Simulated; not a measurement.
# GaSb (F-43m): free strain along [-110] against strain, fitted and tested on a withheld row

The database entry behind the starting cell differs from later determinations by our own check (about 0.4 % long), so it need not match the best structure at ambient conditions.

System: GaSb (F-43m), 1 Ga and 1 Sb in the cell. From the study “GaSb (F-43m): modes against uniaxial strain along [110]”.

Method: DFT PBEsol, scalar-relativistic, plane waves, PAW; PAW set soft_1. Settings shared by all rows: cutoff 420 eV, 12×12×12 k-mesh, Gaussian occupations. Spin-orbit coupling is left out, which can matter for the heavy elements here. The PAW files were made for PBE; the program adapts parts of them to the functional of the run, but their partial waves stay those of PBE, an approximation that was not tested in this session. Only the zone centre was solved, so an instability at another wavevector cannot show here. The k mesh is shifted off Γ, so the gap on the mesh misses a band edge that lies there. The shift also lowers the symmetry that the program can use, which splits degenerate modes slightly; labels are left out.

Stress is positive in compression; energies are extrapolated to zero smearing, and E0 is that at rest; the edges not held and the atoms are relaxed in each cell; all runs use 12×12×12 k points and Gaussian smearing of 0.015 eV.

Computed values, one withheld:

```csv
strain (%),free strain along [-110] (%)
-4,0.1528
-3,0.1105
-2,0.0726
-1,0.0401
0,0.0000
1,-0.0226
2,-0.0394
3,?
4,-0.0694
```

Choose a law, fit it, and give the withheld free strain along [-110] (strain = 3 %).

**Law.** A free edge answers a strain in proportion at first, so a cubic holds the ratio and its change. In symbols, y = c0 + c1 x + c2 x² + c3 x³, both in %, with free strain along [-110] in %.

**Fit.** Least squares on 8 rows gives c0 = 0.0052471, c1 = -0.028997, c2 = 0.0023095 and c3 = 7.9678e-5.

```csv
strain (%),computed,fit,computed − fit
-4,0.1528,0.15309,-0.00029
-3,0.1105,0.11087,-0.00037
-2,0.0726,0.07184,0.00076
-1,0.0401,0.03647,0.00363
0,0.0000,0.00525,-0.00525
1,-0.0226,-0.02136,-0.00124
2,-0.0394,-0.04287,0.00347
4,-0.0694,-0.06869,-0.00071
```

At zero strain the ratio is −c1 = 0.029, the Poisson ratio for this pair of directions.

**Prediction.** At strain = 3 % the law predicts -0.05881 %. The computed value is -0.0574 %, 0.00141 above the prediction (2.4 % of it). The row lies between fitted rows, so this is an interpolation. The miss is smaller than the rms residual of the fit, 0.00264.

Measured cost of this study's runs, whether or not they are used above (PBEsol, GaSb, 2 atoms, k-mesh 12×12×12, cutoff 420 eV), all on 4 threads of Intel Xeon at 2.60GHz (Ice Lake), shared host:

| run | runs | wall time |
| --- | --- | --- |
| cell relaxation | 10 | 8 to 48 s each |
| DFPT phonons | 9 | 30 to 85 s each |

[Logs are printed without paths, hosts, clocks, repeated set-up lines and the standing remarks that a program may print on its own settings, such as how far it seeks lower states.]

[Hosts, paths, dates, database ids (printed as entryN), source tags and the programs' standing remarks are cut or masked in the printed files.]
